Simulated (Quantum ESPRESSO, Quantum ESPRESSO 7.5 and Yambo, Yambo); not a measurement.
**A GW chain in Yambo: Diamond (Fd-3m, 2 atoms a cell)**

Aim: the G0W0 gap of Diamond (Fd-3m, 2 atoms a cell) on PBE, step by step.

Main program and level: Quantum ESPRESSO 7.5 and Yambo 5.3.0; PBE and many-body steps on it, plane waves.

**The experiments to reproduce.**

- Gap 5.47 eV: experimental band gap used as input; bulk crystal (quoted in “Enhanced Electron Emission Performance and Air‐Surface Stability in ScO‐Terminated Diamond for Thermionic Energy Converters”, 2024, pmc:11600692).

- Gap 5.5 eV: band gap, experimental literature value; bulk crystal (quoted in “Fermi level pinning by defects can explain the large reported carbon 1s binding energy variations in diamond”, 2019, arxiv:1902.02958).

This is a report of a sequence of runs, with most program output left out.

## 1. The starting structure

Symmetry: Fd-3m, No. 227, cubic system. Conventional cell: a = 3.567 Å, b = 3.567 Å, c = 3.567 Å, α = 90.00°, β = 90.00°, γ = 90.00°. Nearest to C lie 4 C at 1.54 Å.

The cell and positions come from the Crystallography Open Database and are kept as given unless a step says otherwise.

## 2. Ground state

This step: Quantum ESPRESSO 7.5; DFT, PBE, plane waves, norm-conserving pseudopotentials.

The ground-state density comes first.

pw.in reads:

```
&control
  calculation = 'scf'
  prefix = 'x'
  outdir = 'o'
  pseudo_dir = 'pseudo'
/
&system
  ibrav = 0
  nat = 2
  ntyp = 1
  ecutwfc = 74.0
  nbnd = 9
  force_symmorphic = .true.
/
&electrons
  conv_thr = 1e-10
  electron_maxstep = 80
  mixing_beta = 0.5
/
ATOMIC_SPECIES
  C 12.011 C.upf
CELL_PARAMETERS angstrom
  -0.0000000000 1.7833700000 1.7833700000
  1.7833700000 -0.0000000000 1.7833700000
  1.7833700000 1.7833700000 0.0000000000
ATOMIC_POSITIONS crystal
  C 0.0000000000 0.0000000000 0.0000000000
  C 0.2500000000 0.2500000000 0.2500000000
K_POINTS automatic
  10 10 10 0 0 0
```

Command:

```
> OMP_NUM_THREADS=1 mpirun -n 4 pw.x -nk 4 -in pw.in > pw.out
```

It took 2.1 s on 4 MPI ranks of Arm Neoverse V1, shared host; peak memory 0.17 GiB; 8.2 s of CPU time.

Numbers from this step:

```
total energy               : -327.5613 eV
gap                        : 4.229 eV
k of the valence top       : 0, 0, 0
k of the conduction bottom : 0, 0.4, 0.4
least direct gap           : 5.626 eV
```

The gap is indirect, with the least direct gap 1.40 eV higher.

## 3. Bands along the symmetry lines

Levels along a band path, at the cheap level, show where the edges lie and whether the meshes to come will hold them.

pw.in reads:

```
&control
  calculation = 'bands'
  prefix = 'x'
  outdir = 'o'
  pseudo_dir = 'pseudo'
/
&system
  ibrav = 0
  nat = 2
  ntyp = 1
  ecutwfc = 74.0
  nbnd = 10
  force_symmorphic = .true.
/
&electrons
  conv_thr = 1e-9
  electron_maxstep = 80
  diago_full_acc = .true.
  diago_thr_init = 5e-6
/
ATOMIC_SPECIES
  C 12.011 C.upf
CELL_PARAMETERS angstrom
  -0.0000000000 1.7833700000 1.7833700000
  1.7833700000 -0.0000000000 1.7833700000
  1.7833700000 1.7833700000 0.0000000000
ATOMIC_POSITIONS crystal
  C 0.0000000000 0.0000000000 0.0000000000
  C 0.2500000000 0.2500000000 0.2500000000
K_POINTS crystal
  50
  0.00000000 0.00000000 0.00000000 1
  0.06250000 0.00000000 0.06250000 1
  0.12500000 0.00000000 0.12500000 1
  0.18750000 0.00000000 0.18750000 1
  0.25000000 0.00000000 0.25000000 1
  0.31250000 0.00000000 0.31250000 1
  0.37500000 0.00000000 0.37500000 1
  0.43750000 0.00000000 0.43750000 1
  0.50000000 0.00000000 0.50000000 1
  0.51562500 0.03125000 0.51562500 1
  0.53125000 0.06250000 0.53125000 1
  0.54687500 0.09375000 0.54687500 1
  0.56250000 0.12500000 0.56250000 1
  0.57812500 0.15625000 0.57812500 1
  0.59375000 0.18750000 0.59375000 1
  0.60937500 0.21875000 0.60937500 1
  0.62500000 0.25000000 0.62500000 1
  0.37500000 0.37500000 0.75000000 1
  0.32812500 0.32812500 0.65625000 1
  0.28125000 0.28125000 0.56250000 1
  0.23437500 0.23437500 0.46875000 1
  0.18750000 0.18750000 0.37500000 1
  0.14062500 0.14062500 0.28125000 1
  0.09375000 0.09375000 0.18750000 1
  0.04687500 0.04687500 0.09375000 1
  0.00000000 0.00000000 0.00000000 1
  0.06250000 0.06250000 0.06250000 1
  0.12500000 0.12500000 0.12500000 1
  0.18750000 0.18750000 0.18750000 1
  0.25000000 0.25000000 0.25000000 1
  0.31250000 0.31250000 0.31250000 1
  0.37500000 0.37500000 0.37500000 1
  0.43750000 0.43750000 0.43750000 1
  0.50000000 0.50000000 0.50000000 1
  0.50000000 0.46875000 0.53125000 1
  0.50000000 0.43750000 0.56250000 1
  0.50000000 0.40625000 0.59375000 1
  0.50000000 0.37500000 0.62500000 1
  0.50000000 0.34375000 0.65625000 1
  0.50000000 0.31250000 0.68750000 1
  0.50000000 0.28125000 0.71875000 1
  0.50000000 0.25000000 0.75000000 1
  0.50000000 0.21875000 0.71875000 1
  0.50000000 0.18750000 0.68750000 1
  0.50000000 0.15625000 0.65625000 1
  0.50000000 0.12500000 0.62500000 1
  0.50000000 0.09375000 0.59375000 1
  0.50000000 0.06250000 0.56250000 1
  0.50000000 0.03125000 0.53125000 1
  0.50000000 0.00000000 0.50000000 1
```

Run time: 1.2 s. Hardware: 4 MPI ranks; peak memory 0.05 GiB.

Numbers from this step:

```
gap                        : 4.190 eV
k of the valence top       : 0, 0, 0
k of the conduction bottom : 0.375, 0, 0.375
least direct gap           : 5.626 eV
```

The gap is 4.190 eV, −0.039 eV from the run before at this level.

Electronic bands along the path, in eV, zero at the top of the highest filled band; v1 is the highest filled band, c1 the lowest empty one:

```tsv
point	v4	v3	v2	v1	c1	c2	c3	c4
Γ	-21.49	0.00	0.00	0.00	5.63	5.63	5.63	13.33
halfway	-19.21	-4.52	-4.13	-4.13	4.49	10.32	11.62	11.62
X	-12.78	-12.78	-6.32	-6.32	4.83	4.83	16.82	16.82
halfway	-12.69	-12.52	-7.58	-6.08	5.06	6.73	16.13	16.47
U	-12.99	-11.74	-9.33	-5.38	5.74	10.80	14.39	15.64
jump to K	-12.99	-11.74	-9.33	-5.38	5.74	10.80	14.39	15.64
halfway	-18.93	-6.52	-5.57	-1.75	8.19	8.69	10.10	13.68
Γ	-21.49	0.00	0.00	0.00	5.63	5.63	5.63	13.33
halfway	-19.77	-6.60	-1.75	-1.75	7.83	7.83	8.19	14.64
L	-15.71	-13.39	-2.81	-2.81	8.52	8.52	8.89	15.71
halfway	-14.70	-12.38	-6.32	-4.70	8.36	9.50	13.08	14.89
W	-11.99	-11.99	-8.33	-8.33	10.68	10.68	12.35	12.35
halfway	-12.44	-12.44	-7.33	-7.33	6.93	6.93	15.58	15.58
X	-12.78	-12.78	-6.32	-6.32	4.83	4.83	16.82	16.82
```

## 4. Empty states on the mesh, 8×8×8 mesh, 51 bands

The sums over transitions need many empty states on a uniform mesh; this step solves for them.

pw.in reads:

```
&control
  calculation = 'nscf'
  prefix = 'x'
  outdir = 'o'
  pseudo_dir = 'pseudo'
/
&system
  ibrav = 0
  nat = 2
  ntyp = 1
  ecutwfc = 74.0
  nbnd = 51
  force_symmorphic = .true.
/
&electrons
  conv_thr = 1e-9
  electron_maxstep = 80
  diago_full_acc = .true.
  diago_thr_init = 5e-6
/
ATOMIC_SPECIES
  C 12.011 C.upf
CELL_PARAMETERS angstrom
  -0.0000000000 1.7833700000 1.7833700000
  1.7833700000 -0.0000000000 1.7833700000
  1.7833700000 1.7833700000 0.0000000000
ATOMIC_POSITIONS crystal
  C 0.0000000000 0.0000000000 0.0000000000
  C 0.2500000000 0.2500000000 0.2500000000
K_POINTS automatic
  8 8 8 0 0 0
```

It took 2.9 s on 4 MPI ranks; peak memory 0.18 GiB.

Numbers from this step:

```yaml
gap: 4.190 eV
k_of_the_valence_top: 0, 0, 0
k_of_the_conduction_bottom: 0, 0.375, 0.375
least_direct_gap: 5.626 eV
k_points_computed: 29
lowest_point_of_the_top_converged_band_above_the_valence_top: 119.3426 eV
```

On this mesh the gap is 4.190 eV.

## 5. Conversion and set-up

This step: Yambo 5.3.0; conversion and set-up on PBE, plane waves, norm-conserving pseudopotentials.

The states are converted to the many-body program's format and the q mesh is built.

Command:

```
> (cd o/x.save; p2y > p2y.log; mv SAVE ../..); yambo > setup.log
```

## 6. Screening and self-energy, 8×8×8 mesh, 51 bands, screening to 210.9 eV

G0W0 replaces the xc potential by the self-energy, built once from these orbitals. Only a window of levels is corrected, while the sums run over the empty bands that the input names.

This step: G0W0 on PBE, plane waves, norm-conserving pseudopotentials.

gw1.in reads:

```
HF_and_locXC
gw0
dyson
ppa
em1d
rim_cut
RandQpts= 1000000
RandGvec= 1 RL
EXXRLvcs= 74 Ry
VXCRLvcs= 296 Ry
Chimod= "HARTREE"
% BndsRnXp
 1 | 51 |
%
NGsBlkXp= 15.5 Ry
% LongDrXp
 1 | 1 | 1 |
%
% GbndRnge
 1 | 51 |
%
DysSolver= "n"
ExtendOut
PPAPntXp= 27.21138 eV
% QPkrange
 1 | 29 | 2 | 6 |
%
```

Command:

```
> OMP_NUM_THREADS=1 mpirun -n 4 yambo -F gw1.in -J gw1 -C gw1 > gw1.log
```

This step gave:

```yaml
g0w0_gap_on_the_mesh: 5.431 eV
starting_gap_on_the_mesh: 4.190 eV
k_of_the_valence_top: 0, 0, 0
k_of_the_conduction_bottom: 0, 0.375, 0.375
least_direct_g0w0_gap_on_the_computed_points: 7.370 eV
z_at_the_valence_top: 0.8315
z_at_the_conduction_bottom: 0.8416
```

The gap on the mesh goes from 4.19 eV to 5.43 eV, a correction of +1.24 eV. The start differs from the 4.23 eV found before because the two sample other k points.

Limits: finite bands, cutoff and mesh. v1 is the top filled band, c1 the lowest empty one. The levels before and after the correction (eV, zero at the valence-band top of each column):

```tsv
	conduction bottom	valence top
Kohn-Sham	4.19	0.00
G0W0	5.43	0.00
```

```tsv
	level	energy (eV)
Kohn-Sham	Γ v3-v1	0.000
Kohn-Sham	Γ c1-c2	5.626
Kohn-Sham	(0 0.375 0.375) v3	-8.593
Kohn-Sham	(0 0.375 0.375) v2-v1	-5.754
Kohn-Sham	(0 0.375 0.375) c1	4.190
Kohn-Sham	(0 0.375 0.375) c2	6.803
G0W0	Γ v3-v1	0.000
G0W0	Γ c1-c2	7.370
G0W0	(0 0.375 0.375) v3	-9.366
G0W0	(0 0.375 0.375) v2-v1	-6.146
G0W0	(0 0.375 0.375) c1	5.431
G0W0	(0 0.375 0.375) c2	8.019
```

## 7. Where the time went

Times are wall times on the hardware named with each run, good to a factor of about two.

```tsv
step	time	memory (GiB)
ground state	2.1 s	0.17
bands along the symmetry lines	1.2 s	0.05
empty states on the mesh	2.9 s	0.18
```

## 8. Results

| Quantity | Value |
| --- | --- |
| PBE gap | 4.19 eV, indirect |
| G0W0 gap on the mesh | 5.43 eV |
| GW settings | 8×8×8 mesh, 51 bands, screening to 210.9 eV, Godby-Needs plasmon pole |
| known limits | not at the basis limit |

G0W0 moves the gap on the mesh from 4.19 eV to 5.43 eV (+1.24 eV), with Z of 0.83 and 0.84 at the edges. The dearest step here is «screening and self-energy». Against experiment, by G0W0@PBE: the gap of 5.43 eV lies −0.04 eV from the measured 5.47 eV (kind not stated, quoted 2024); the gap of 5.43 eV lies −0.07 eV from the measured 5.5 eV (kind not stated, quoted 2019). The calculation has static nuclei and no excitons; a measured gap holds zero-point and thermal motion, which mostly lowers it. Bands and cutoff are finite, so the gap is not at the basis limit. The miss can reach some tenths of an eV and take either sign; the mesh is an error of its own.

[Paths, hosts, dates, memory and timing lines, banners, echoed tables and standing remarks are left out of the program output.]

[Logs are printed without paths, hosts, clocks, repeated set-up lines and the standing remarks that a program may print on its own settings, such as how far it seeks lower states.]

[Runs of the session that timed out or met a known fault of the program may be left out.]

[Hosts, paths, dates, database ids (printed as entryN), source tags and the programs' standing remarks are cut or masked in the printed files.]
